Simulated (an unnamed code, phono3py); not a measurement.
# TePb (Fm-3m): lattice thermal conductivity, part 2 of 3

Wanted: κ(T), lifetimes and mean free paths for TePb.

What experiment has found for this phase:
- thermal conductivity 2.4 W/m/K near room temperature (given in “Ultralow thermal conductivity from transverse acoustic phonon suppression in distorted crystalline \alpha-MgAgSb”, 2020, arxiv:2001.07070)
- thermal conductivity 2.4 W/m/K near room temperature (given in “Ultralow thermal conductivity from transverse acoustic phonon suppression in distorted crystalline α-MgAgSb”, 2020, pmc:7029039)

unnamed code; DFT LDA, scalar-relativistic, plane waves, PAW.

So far. Step 2 (Probe on a coarse mesh): The start is under -1.7 GPa at this level and looks like an insulator or semiconductor on this mesh. Step 5 (Tight relaxation): The residual pressure is 4.3e-5 GPa, small enough for phonons. The relaxed cell has a = 6.380 Å (conventional setting).

### 6. Third-order constants and the Boltzmann equation

The supercell must be wider than twice the pair cutoff, and the number of displaced cells grows with the pairs inside it, which is where the cost lies.

Input file input.yaml:

```yaml
crystal:
  lattice:
    - [0.0, 3.1898925053, 3.1898925053]
    - [3.1898925053, 0.0, 3.1898925053]
    - [3.1898925053, 3.1898925053, 0.0]
  atoms:
    - { symbol: Te, position: [0.5, 0.5, 0.5] }
    - { symbol: Pb, position: [0.0, 0.0, 0.0] }
kpoints:
  mp_grid: { grid: [6, 6, 6] }
hamiltonian:
  xc: lda
scf:
  occupations: { method: fixed }
output:
  eigenvalues: true
phonons:
  method: fd
  dielectric: true
  qmesh: [6, 6, 6]
  temperatures: { t_max: 1000, t_step: 50 }
  qpath:
    path:
      - [[0.0, 0.0, 0.0], [0.5, 0.0, 0.5], [0.625, 0.25, 0.625]]
      - [[0.375, 0.375, 0.75], [0.0, 0.0, 0.0], [0.5, 0.5, 0.5], [0.5, 0.25, 0.75], [0.5, 0.0, 0.5]]
    npoints: 10
  third_order: { supercell: [3, 3, 3], pair_cutoff: 4.661 }
  lattice_thermal_conductivity:
    qmesh: [17, 17, 17]
    temperatures: [100.0, 150.0, 200.0, 300.0, 400.0, 500.0, 600.0, 800.0]
    isotope_mass_variance:
      - { species: Pb, variance: 1.944e-05 }
      - { species: Te, variance: 0.0002839 }
```

Command:

```bash
dft run input.yaml --threads 16 --pin off --max-ram 30720MiB --backend cpu --events-out ev --progress --plain --runs-dir out
```

Numbers of over 12 decimals in the logs are rounded to 6 here.

The program printed:

```text
Warning: phonons.dielectric: true without phonons.rigid_motions: the static dielectric tensor ε⁰ will be withheld (ε∞, Z* and the rows of modes are given); for a crystal or a slab, whose only rigid motions are the translations, set phonons.rigid_motions: translations
[...]
Crystal: 12 atoms, lattice volume = 389.502 Å³
Basis set: ecut = 420 eV, 7569 PW (Γ), FFT grids on a1, −a1+a2+a3, −a1+a3
Bands: 108, of which v1, the nominal top of the filled ones, is band 90 counted from 1 (89 counted from 0)
Symmetry: 24 space group operations
k-points: 16 of 36
[...]
SCF iter   1: F=—  HF=-110581.620151 eV  |F-HF|=—  |Δ(HF+E_count)|=         —  Δρ=1.09e-8  dr2=4.64e-13  ethr=1.00e-12  ⟨swp⟩=3.0  Hψ=4395  notcnv=0
[...]
SCF iter   2: F=-110581.620151 eV  HF=-110581.620151 eV  |F-HF|=1.46e-11  |Δ(HF+E_count)|=  1.46e-11  Δρ=3.72e-9  dr2=5.37e-14  ethr=1.00e-12  ⟨swp⟩=3.0  Hψ=3831  notcnv=0
SCF 1 converged in 2 iterations: F = -110581.620151 eV  dr2 = 5.37e-14
[...]
Crystal: 2 atoms, lattice volume = 64.917 Å³
Basis set: ecut = 420 eV, 1243 PW (Γ), exchange–correlation on 64×64×64 points (8 copies of the dense FFT grid, shifted against one another)
Bands: 19, of which v1, the nominal top of the filled ones, is band 15 counted from 1 (14 counted from 0)
Symmetry: 48 space group operations
k-points: 30 of 216 (irreducible under 8 space group operations, time reversal used)
[...]
SCF iter   3: F=-18430.270025 eV  HF=-18430.270025 eV  |F-HF|=5.46e-11  |Δ(HF+E_count)|=  8.37e-11  Δρ=3.66e-7  dr2=4.68e-11  ethr=1.00e-12  ⟨swp⟩=4.4  Hψ=2615  notcnv=0
SCF 2 converged in 3 iterations: F = -18430.270025 eV  dr2 = 4.68e-11
[...]
NSCF: frozen V_eff on 12 k-points
DFPT response loops at Γ: preconditioner auto → none (the input reference at scf.mixing.eps_inf says where Resta's filter doesn't serve); β = 0.50; Broyden in place of MSR1
── the response to a field inside a basis, on 10×10×10 k-points: an SCF that follows is theirs, and a resumed run solves both again ──
Bands: 16, of which v1, the nominal top of the filled ones, is band 15 counted from 1 (14 counted from 0)
k-points: 110
[...]
Eigensolver: Dense (110 Hₖ)
SCF iter   1: F=—  HF=-18430.266737 eV  |F-HF|=—  |Δ(HF+E_count)|=         —  Δρ=1.12e-4  dr2=8.28e-6  ethr=1.00e-1
[...]
SCF iter   4: F=-18430.266734 eV  HF=-18430.266734 eV  |F-HF|=2.04e-10  |Δ(HF+E_count)|=   3.37e-8  Δρ=2.87e-6  dr2=2.22e-9  ethr=8.00e-10
SCF 1 converged in 4 iterations: F = -18430.266734 eV  dr2 = 2.22e-9
[...]
Symmetry: 2 space group operations
k-points: 16 of 36 (time reversal used)
[...]
SCF iter   8: F=-110581.620143 eV  HF=-110581.620143 eV  |F-HF|=0.00e0  |Δ(HF+E_count)|=    0.00e0  Δρ=1.69e-8  dr2=1.59e-12  ethr=1.00e-12  ⟨swp⟩=6.9  Hψ=7646  notcnv=0
SCF 2 converged in 8 iterations: F = -110581.620143 eV  dr2 = 1.59e-12
Symmetry: 1 space group operations
k-points: 20 of 36 (time reversal used)
[...]
SCF iter   8: F=-110581.620143 eV  HF=-110581.620143 eV  |F-HF|=0.00e0  |Δ(HF+E_count)|=    0.00e0  Δρ=1.73e-8  dr2=1.71e-12  ethr=1.00e-12  ⟨swp⟩=7.0  Hψ=9648  notcnv=0
SCF 3 converged in 8 iterations: F = -110581.620143 eV  dr2 = 1.71e-12
[...]
SCF iter   8: F=-110581.620140 eV  HF=-110581.620140 eV  |F-HF|=2.91e-11  |Δ(HF+E_count)|=    0.00e0  Δρ=1.11e-8  dr2=6.41e-13  ethr=1.00e-12  ⟨swp⟩=6.2  Hψ=7037  notcnv=0
SCF 4 converged in 8 iterations: F = -110581.620140 eV  dr2 = 6.41e-13
[...]
SCF iter   8: F=-110581.620140 eV  HF=-110581.620140 eV  |F-HF|=0.00e0  |Δ(HF+E_count)|=  1.46e-11  Δρ=1.12e-8  dr2=1.20e-12  ethr=1.00e-12  ⟨swp⟩=6.2  Hψ=9243  notcnv=0
SCF 5 converged in 8 iterations: F = -110581.620140 eV  dr2 = 1.20e-12
[...]
Basis set: ecut = 420 eV, 7619 PW (Γ), FFT grids on a1, a2, −3a1−3a2+a3
SCF iter   1: F=—  HF=-110581.620149 eV  |F-HF|=—  |Δ(HF+E_count)|=         —  Δρ=6.61e-9  dr2=1.03e-13  ethr=1.00e-12  ⟨swp⟩=3.0  Hψ=4130  notcnv=0
[...]
SCF iter   2: F=-110581.620149 eV  HF=-110581.620149 eV  |F-HF|=1.46e-11  |Δ(HF+E_count)|=  4.37e-11  Δρ=3.07e-9  dr2=2.01e-14  ethr=1.00e-12  ⟨swp⟩=2.1  Hψ=3238  notcnv=0
SCF 6 converged in 2 iterations: F = -110581.620149 eV  dr2 = 2.01e-14
[...]
SCF iter   9: F=-110581.620142 eV  HF=-110581.620142 eV  |F-HF|=2.91e-11  |Δ(HF+E_count)|=  2.91e-11  Δρ=1.12e-8  dr2=2.00e-12  ethr=1.00e-12  ⟨swp⟩=5.2  Hψ=8580  notcnv=0
SCF 7 converged in 9 iterations: F = -110581.620142 eV  dr2 = 2.00e-12
[...]
SCF iter   8: F=—  HF=-110581.620140 eV  |F-HF|=—  |Δ(HF+E_count)|=  2.91e-11  Δρ=1.79e-8  dr2=8.25e-12  ethr=1.00e-12  ⟨swp⟩=1.0  Hψ=1917  notcnv=0  defer=247
[...]
SCF iter   4: F=—  HF=-497617.289005 eV  |F-HF|=—  |Δ(HF+E_count)|=   2.52e-5  Δρ=1.91e-5  dr2=9.39e-6  ethr=1.12e-8  ⟨swp⟩=2.0  Hψ=3921  notcnv=0  defer=432
[...]
SCF iter   8: F=-497617.288222 eV  HF=-497617.288222 eV  |F-HF|=5.82e-10  |Δ(HF+E_count)|=  3.49e-10  Δρ=1.21e-7  dr2=7.42e-10  ethr=1.00e-12  ⟨swp⟩=5.0  Hψ=9813  notcnv=0
SCF 96 converged in 8 iterations: F = -497617.288222 eV  dr2 = 7.42e-10
[...]
SCF iter   9: F=-497617.287792 eV  HF=-497617.287792 eV  |F-HF|=5.82e-11  |Δ(HF+E_count)|=  1.75e-10  Δρ=7.22e-8  dr2=2.81e-10  ethr=1.00e-12  ⟨swp⟩=4.5  Hψ=10325  notcnv=0
SCF 97 converged in 9 iterations: F = -497617.287792 eV  dr2 = 2.81e-10
[...]
SCF iter   9: F=-497617.287741 eV  HF=-497617.287741 eV  |F-HF|=2.33e-10  |Δ(HF+E_count)|=  5.82e-11  Δρ=7.31e-8  dr2=4.11e-10  ethr=1.00e-12  ⟨swp⟩=4.5  Hψ=10168  notcnv=0
SCF 98 converged in 9 iterations: F = -497617.287741 eV  dr2 = 4.11e-10
[...]
SCF iter   9: F=-497617.287411 eV  HF=-497617.287411 eV  |F-HF|=5.82e-11  |Δ(HF+E_count)|=  1.75e-10  Δρ=7.70e-8  dr2=2.90e-10  ethr=1.00e-12  ⟨swp⟩=4.5  Hψ=7697  notcnv=0
SCF 99 converged in 9 iterations: F = -497617.287411 eV  dr2 = 2.90e-10
SCF converged after 2 iterations
Free energy (F): -110581.620151 eV
[...]
Internal energy: -110581.620151 eV  (E = F + TS)
E sigma→0 (E₀):  -110581.620151 eV
Fermi energy:    8.975215 eV
[...]
--- Band table (eV; the first three rows and the last of 16) ---
  k-point 0: bands = [... 86 lower, 7.8111, 7.8111, 8.5508, 8.5508, 10.3236, 10.3236, 10.7163, 10.7163, ... 14 higher]
  k-point 1: bands = [... 86 lower, 8.1064, 8.5508, 8.5903, 8.7545, 10.3236, 10.3519, 10.6114, 10.6737, ... 14 higher]
  k-point 2: bands = [... 86 lower, 8.0047, 8.0047, 8.9752, 8.9752, 9.5443, 9.5443, 10.1043, 10.1043, ... 14 higher]
  k-point 15: bands = [... 86 lower, 7.6072, 7.6072, 7.9093, 7.9093, 11.0717, 11.0717, 11.0939, 11.0939, ... 14 higher]
--- Phonons: 38 displaced members + 10 references (amplitude of the first 0.0025 Å, Σ member SCF iterations 271) ---
  ASR residual: 1.961e-4 → 0.000e0 eV/Å²; symmetrization residual: 8.429e-5 eV/Å²
  largest component of a force at the reference: 5.4e-28 eV/Å
  ASR residual per site (eV/Å²): 1.96e-4 5.06e-5
  Γ frequencies (cm⁻¹): 0.00 0.00 0.00 33.87 33.87 33.87
  Unit cell's response to a homogeneous field: 3 representative field directions (Σ response iterations 15)
  ε∞ (high-frequency dielectric tensor):
       33.078128    -0.000000    -0.000000
       -0.000000    33.078128    -0.000000
       -0.000000    -0.000000    33.078128
  ε⁰ (static dielectric tensor): not given — the deck does not say what the cell's rigid motions are, and on a molecule in a box or a wire the rigid rotations would enter the sum over the modes at Γ. For a crystal or a slab, whose only rigid motions are the translations, set phonons.rigid_motions: translations.
  Born effective charges Z* (e; rows j = field, columns β = displacement):
    site 0:
        -6.07478   -0.00000    0.00000
         0.00000   -6.07478   -0.00000
        -0.00000    0.00000   -6.07478
    site 1:
         6.07478    0.00000   -0.00000
        -0.00000    6.07478    0.00000
         0.00000   -0.00000    6.07478
  Z* charge neutrality: 8.038e-3 e pre-enforcement
  solved inside a basis spanned on the 6×6×6 k-mesh, on 10×10×10 k-points transformed towards the longest dipole: ε∞ is read to err by 1.9e-1, Z* by 6.9e-2 e; Z* is corrected for what the basis lacks
  optical modes at Γ without the LO–TO term, one row a degenerate level:
      ω (cm⁻¹)  modes    IR ((D/Å)²/amu)
         33.87      3            32.3437
  optical modes at Γ + LO–TO along q̂ = [1.0000, 0.0000, 0.0000]:
      ω (cm⁻¹)  modes    IR ((D/Å)²/amu)
         33.87      2            21.5625
        108.88      1            10.7812
  optical modes at Γ + LO–TO along q̂ = [0.0000, 1.0000, 0.0000]:
      ω (cm⁻¹)  modes    IR ((D/Å)²/amu)
         33.87      2            21.5625
        108.88      1            10.7812
  optical modes at Γ + LO–TO along q̂ = [0.0000, 0.0000, 1.0000]:
      ω (cm⁻¹)  modes    IR ((D/Å)²/amu)
         33.87      2            21.5625
        108.88      1            10.7812
--- Phonons (by wavevector): 16 wavevectors in 10 supercells ---
  supercell 1 (6 cells, vectors [1, 0, 0], [0, 3, -3], [0, 0, 2] in multiples of the cell's): 4 displaced members by 0.0025 Å; free energy -110581.620151 eV; taken off its force constants: by the sum rule 1.3e-4, by the symmetrisation 4.0e-5 eV/Å²
  symmetry images taken by strict's conditions (phonons.symmetry_images: auto; settled by no image being taken that strict refuses)
[...]
q = [0.0000, 0.0000, 0.0000] (star 1, supercell 1; hermiticity 3.57e-17, symmetrization 1.96e-6): -0.00 0.00 0.00 33.87 33.87 33.87
[...]
joined force constants: q→R imaginary residual 7.68e-19
  density of states and harmonic sums: on the 18×18×18 q-mesh, interpolated from the force constants of a 6×6×6 supercell (with the dipole–dipole term)
  largest difference from the sums on the solved wave vectors: F 3.83e-3 eV, S 4.98e-6 and C_V 1.15e-6 eV/K
  zero-point energy: 0.026594 eV/cell   skipped modes (ω ≤ 0): 3   left out of the sums: 8.57e-5 of the cell's modes: C_V's classical limit lies that fraction below 3 k_B per atom; for a crystal, a wire or a layer, F and S can be off by more, and a phonons.interpolated_qmesh denser along its periods is the remedy for the sampling
--- Third-order force constants: 50 member SCFs in a 3×3×3 supercell (pair cutoff 4.661 Å, amplitude 0.03 Å, SCF threshold 1.00e-9 eV, Σ member SCF iterations 448) ---
[...]
sum-rule residual: 5.280e-1 → 9.992e-16 eV/Å³; symmetrization residual: 3.690e-3 eV/Å³; largest sum-rule correction relative to its orbit: 3.463e-1, on the orbit of the block of home site 0 with site 0 of cell (-1, 0, 0) and site 0 of cell (-1, 0, 0), whose norm before the correction was 4.318e-1 eV/Å³
--- Lattice thermal conductivity: 17×17×17 mesh (165 irreducible points), tetrahedron method ---
  three-phonon and isotope scattering only; four-phonon, boundary and, in a metal, phonon-electron scattering are left out
  each conductivity is what the modes' populations carry and what the coherences between them add
  conductivity (a third of the tensor's trace), W/(m K), in the relaxation-time approximation and from the full solution:
       T (K)   relaxation time   full solution  iterations             ending  least Ritz value
      100.00           11.5283         13.4840           8          converged          5.825e-1
      150.00            7.6849          9.0581           8          converged          5.739e-1
      200.00            5.7852          6.8429           8          converged          5.695e-1
      300.00            3.8918          4.6162           8          converged          5.650e-1
      400.00            2.9481          3.4987           8          converged          5.627e-1
      500.00            2.3838          2.8278           8          converged          5.614e-1
      600.00            2.0090          2.3811           8          converged          5.604e-1
      800.00            1.5431          1.8240           8          converged          5.593e-1
```

The job ended after 39 min (16 threads of Arm Neoverse V2, shared host; peak memory 26 GiB; 9.4 h of CPU time).

Numbers from this step:

| Item | Value |
| --- | --- |
| Γ frequencies | 0, 0, 0, 33.87, 33.87, 33.87 cm⁻¹ (negative: imaginary) |
| lowest frequency on the path | 0 cm⁻¹ |
| zero-point energy | 0.02659 eV/cell |
| point group | m-3m |
| highest frequency | 122.4 cm⁻¹ |
| Debye temperature from the second moment | 142 K |
| κ at 300 K (relaxation time) | 3.892 W/m/K |
| κ at 300 K (full solution) | 4.616 W/m/K |
| dipole term | run |
| mean free path at half of κ | 12 nm |
| share of κ above the three lowest branches | 0.206 |
| third-order blocks | 350 |
| periodic aliases dropped | 24 |
| largest relative sum-rule correction | 0.3463 |
| displaced cells, third order | 50 |

LO-TO term included. Phonon branches along the path, in cm⁻¹:

| point | branch 1 | branch 2 | branch 3 | branch 4 | branch 5 | branch 6 |
| --- | --- | --- | --- | --- | --- | --- |
| Γ | 0 | 0 | 0 | 34 | 34 | 109 |
| halfway | 24 | 24 | 69 | 69 | 72 | 98 |
| X | 24 | 24 | 30 | 75 | 75 | 81 |
| halfway | 30 | 32 | 37 | 81 | 83 | 87 |
| U | 34 | 42 | 57 | 83 | 90 | 102 |
| jump to K | 34 | 42 | 57 | 83 | 90 | 102 |
| halfway | 27 | 50 | 73 | 74 | 95 | 113 |
| Γ | 0 | 0 | 0 | 34 | 34 | 109 |
| halfway | 40 | 40 | 57 | 96 | 96 | 122 |
| L | 59 | 59 | 93 | 100 | 100 | 109 |
| halfway | 47 | 51 | 72 | 96 | 98 | 104 |
| W | 34 | 34 | 68 | 83 | 83 | 101 |
| halfway | 29 | 33 | 48 | 80 | 84 | 94 |
| X | 24 | 24 | 30 | 75 | 75 | 81 |

The phonon branches as a text plot (rows in cm⁻¹):

```
    120 |  *                     ***       ****
    115 | * *                   *   *    **    *
    110 |*                     *     ****       *****
    105 |    **            ****                    ******
     99 |      **        **  **              **********  *****
     94 |        *      *  **  ***          *    *    **
     89 |         **   * **       **       *    * *     *     *
     84 |           *  ***** **                *   *     *******
     79 |            ***    ****          *         *       *****
     74 |      ********        ***  *         *      **        **
     69 |    ****          *      **         *         *****
     64 |    **                  *       *
     59 |   *    *        *         *       *   *****       *
     54 |  **            *  ****              **    **       *
     48 |         **       *    * ** *     * *       ***
     43 | *             * *      *   *  *              **     *
     38 |  *        *  * *                * *           *
     33 |*            **********  *** **   *             *******
     28 |            ***        *         *                  ****
     23 |      ********          *  *    *                     **
     18 | * ***                   ** *   *
     13 |  *                        **  *
      8 | *                          *  *
      3 |*                            **
         Γ           X  U|K            Γ         L        W     X
```

W/m/K. Kappa, by row:

| T (K) | RTA xx | RTA yy | RTA zz | full xx | full yy | full zz | coherence part xx | coherence part yy | coherence part zz | ending | iterations | least Ritz value |
| --- | --- | --- | --- | --- | --- | --- | --- | --- | --- | --- | --- | --- |
| 100 | 11.53 | 11.53 | 11.53 | 13.48 | 13.48 | 13.48 | 0.04414 | 0.04414 | 0.04414 | converged | 8 | 0.583 |
| 150 | 7.685 | 7.685 | 7.685 | 9.058 | 9.058 | 9.058 | 0.04802 | 0.04802 | 0.04802 | converged | 8 | 0.574 |
| 200 | 5.785 | 5.785 | 5.785 | 6.843 | 6.843 | 6.843 | 0.0525 | 0.0525 | 0.0525 | converged | 8 | 0.569 |
| 300 | 3.892 | 3.892 | 3.892 | 4.616 | 4.616 | 4.616 | 0.06233 | 0.06233 | 0.06233 | converged | 8 | 0.565 |
| 400 | 2.948 | 2.948 | 2.948 | 3.499 | 3.499 | 3.499 | 0.07195 | 0.07195 | 0.07195 | converged | 8 | 0.563 |
| 500 | 2.384 | 2.384 | 2.384 | 2.828 | 2.828 | 2.828 | 0.08073 | 0.08073 | 0.08073 | converged | 8 | 0.561 |
| 600 | 2.009 | 2.009 | 2.009 | 2.381 | 2.381 | 2.381 | 0.08855 | 0.08855 | 0.08855 | converged | 8 | 0.56 |
| 800 | 1.543 | 1.543 | 1.543 | 1.824 | 1.824 | 1.824 | 0.1015 | 0.1015 | 0.1015 | converged | 8 | 0.559 |

Lattice thermal conductivity against temperature:

| temperature (K) | RTA xx (W/m/K) | full xx (W/m/K) |
| --- | --- | --- |
| 100 | 11.5 | 13.5 |
| 150 | 7.68 | 9.06 |
| 200 | 5.79 | 6.84 |
| 300 | 3.89 | 4.62 |
| 400 | 2.95 | 3.50 |
| 500 | 2.38 | 2.83 |
| 600 | 2.01 | 2.38 |
| 800 | 1.54 | 1.82 |

Phonopy on the run's constants, 15x15x15 mesh, Gaussian sigma 2.0 cm⁻¹. Table of modes by wavenumber; read off at these points; values in 1/cm⁻¹/cell:

| wavenumber (cm⁻¹) | Pb | Te |
| --- | --- | --- |
| -5.0 | 4.4e-6 | 4.4e-6 |
| 0.0 | 1.1e-4 | 6.9e-5 |
| 5.0 | 4.7e-5 | 2.3e-5 |
| 10.0 | 9.0e-4 | 3.6e-4 |
| 15.0 | 0.00300 | 0.00113 |
| 20.0 | 0.00696 | 0.00249 |
| 25.0 | 0.0211 | 0.00649 |
| 30.0 | 0.0461 | 0.0129 |
| 35.0 | 0.0659 | 0.0163 |
| 40.0 | 0.0522 | 0.0112 |
| 45.0 | 0.0491 | 0.00879 |
| 50.0 | 0.0570 | 0.00816 |
| 50.6 | 0.0573 | 0.0078 |
| 55.0 | 0.0568 | 0.00556 |
| 60.0 | 0.0283 | 0.00643 |
| 65.0 | 0.0332 | 0.0131 |
| 67.1 | 0.0392 | 0.0153 |
| 70.0 | 0.0352 | 0.0165 |
| 75.0 | 0.0288 | 0.0280 |
| 80.0 | 0.0253 | 0.0483 |
| 85.0 | 0.0216 | 0.0586 |
| 90.0 | 0.0167 | 0.0558 |
| 95.0 | 0.0165 | 0.0829 |
| 98.3 | 0.0157 | 0.107 |
| 100.0 | 0.0135 | 0.100 |
| 105.0 | 0.00796 | 0.0626 |
| 110.0 | 0.00651 | 0.0301 |
| 115.0 | 0.00618 | 0.0161 |
| 120.0 | 0.00374 | 0.00795 |
| 125.0 | 1.5e-4 | 3.0e-4 |
| 130.0 | 0 | 0 |

Distinct triplets, nearest first. Third order norms, by row:

| sites | side 1 (Å) | side 2 (Å) | side 3 (Å) | norm of the 27 components (eV/Å³) |
| --- | --- | --- | --- | --- |
| Te-Te-Te | 0 | 0 | 0 | 0 |
| Pb-Pb-Pb | 0 | 0 | 0 | 0 |
| Te-Te-Pb | 0 | 3.19 | 3.19 | 6.572 |
| Te-Pb-Pb | 0 | 3.19 | 3.19 | 6.69 |
| Te-Te-Pb | 3.19 | 3.19 | 4.51 | 0.261 |
| Te-Pb-Pb | 3.19 | 3.19 | 4.51 | 0.464 |
| Te-Te-Te | 0 | 4.51 | 4.51 | 0.443 |
| Te-Te-Te | 4.51 | 4.51 | 4.51 | 0.033 |
| Pb-Pb-Pb | 0 | 4.51 | 4.51 | 0.565 |
| Pb-Pb-Pb | 4.51 | 4.51 | 4.51 | 0.045 |

Born charge (rows field, columns displacement) (e), principal values of the symmetric part by kind of site:

| atom | atoms with these values | low | middle | high | mean |
| --- | --- | --- | --- | --- | --- |
| Te1 | 1 | -6.07 | -6.07 | -6.07 | -6.07 |
| Pb2 | 1 | 6.07 | 6.07 | 6.07 | 6.07 |

In full for Te1:

```
-6.07  0.00  0.00
 0.00 -6.07  0.00
 0.00  0.00 -6.07
```

RTA, 300 K. Kappa by branch, by row:

| branch (by rank) | mean frequency (THz) | mean rms speed (km/s) | median lifetime (ps) | share of kappa |
| --- | --- | --- | --- | --- |
| 1 | 1.07 | 1.14 | 9.26 | 0.314 |
| 2 | 1.33 | 1.21 | 7.22 | 0.285 |
| 3 | 1.97 | 1.41 | 2.88 | 0.195 |
| 4 | 2.54 | 1.18 | 2.94 | 0.094 |
| 5 | 2.78 | 0.98 | 2.37 | 0.075 |
| 6 | 3.16 | 0.81 | 2.27 | 0.037 |

Table of spectral kappa at 300 K by frequency; read off at these points; values in W/m/K/THz:

| frequency (THz) | relaxation time (W/m/K/THz) | full solution (W/m/K/THz) |
| --- | --- | --- |
| 0.05 | 0 | 0 |
| 0.15 | 0 | 0 |
| 0.25 | 0.810 | 0.827 |
| 0.45 | 1.39 | 1.44 |
| 0.55 | 0.664 | 0.670 |
| 0.65 | 0.876 | 0.902 |
| 0.75 | 1.90 | 1.98 |
| 0.95 | 2.57 | 2.66 |
| 1.05 | 2.81 | 2.99 |
| 1.15 | 3.47 | 3.81 |
| 1.25 | 3.27 | 3.76 |
| 1.45 | 2.08 | 2.54 |
| 1.55 | 1.43 | 1.73 |
| 1.65 | 1.32 | 1.72 |
| 1.75 | 0.495 | 0.684 |
| 1.95 | 0.427 | 0.629 |
| 2.05 | 0.627 | 0.905 |
| 2.15 | 0.495 | 0.737 |
| 2.25 | 0.780 | 1.08 |
| 2.45 | 1.27 | 1.62 |
| 2.55 | 1.22 | 1.58 |
| 2.65 | 1.29 | 1.73 |
| 2.75 | 0.837 | 1.26 |
| 2.95 | 0.308 | 0.564 |
| 3.05 | 0.216 | 0.392 |
| 3.15 | 0.164 | 0.249 |
| 3.25 | 0.161 | 0.170 |
| 3.45 | 0.0499 | 0.0136 |
| 3.55 | 0.0271 | -0.0107 |
| 3.65 | 0.00133 | -0.00221 |

Relaxation-time solution. Table of share of κ carried by shorter paths by mean free path:

| mean free path (nm) | 100 K | 300 K | 800 K |
| --- | --- | --- | --- |
| 0.316 | 0 | 0 | 0.002 |
| 0.464 | 0 | 0 | 0.007 |
| 0.681 | 0 | 0.001 | 0.016 |
| 1 | 0 | 0.003 | 0.038 |
| 1.47 | 0 | 0.011 | 0.09 |
| 2.15 | 0.001 | 0.023 | 0.197 |
| 3.16 | 0.004 | 0.06 | 0.354 |
| 4.64 | 0.011 | 0.133 | 0.534 |
| 6.81 | 0.026 | 0.257 | 0.738 |
| 10 | 0.056 | 0.409 | 0.876 |
| 14.7 | 0.135 | 0.636 | 0.912 |
| 21.5 | 0.24 | 0.796 | 0.945 |
| 31.6 | 0.373 | 0.89 | 0.953 |
| 46.4 | 0.603 | 0.928 | 0.953 |
| 68.1 | 0.776 | 0.95 | 0.959 |
| 100 | 0.881 | 0.953 | 0.979 |
| 147 | 0.918 | 0.953 | 0.979 |
| 215 | 0.946 | 0.973 | 1 |
| 316 | 0.949 | 0.979 | 1 |
| 464 | 0.949 | 1 | 1 |
| 681 | 0.971 | 1 | 1 |
| 1000 | 0.977 | 1 | 1 |
| 1470 | 0.985 | 1 | 1 |
| 2150 | 1 | 1 | 1 |

(Part 2 of 3 ends here.)

[Logs are printed without paths, hosts, clocks, repeated set-up lines and the standing remarks that a program may print on its own settings, such as how far it seeks lower states.]

[Hosts, paths, dates, database ids (printed as entryN), source tags and the programs' standing remarks are cut or masked in the printed files.]

[A step with changed settings may run another functional than the one named; its input shows which.]
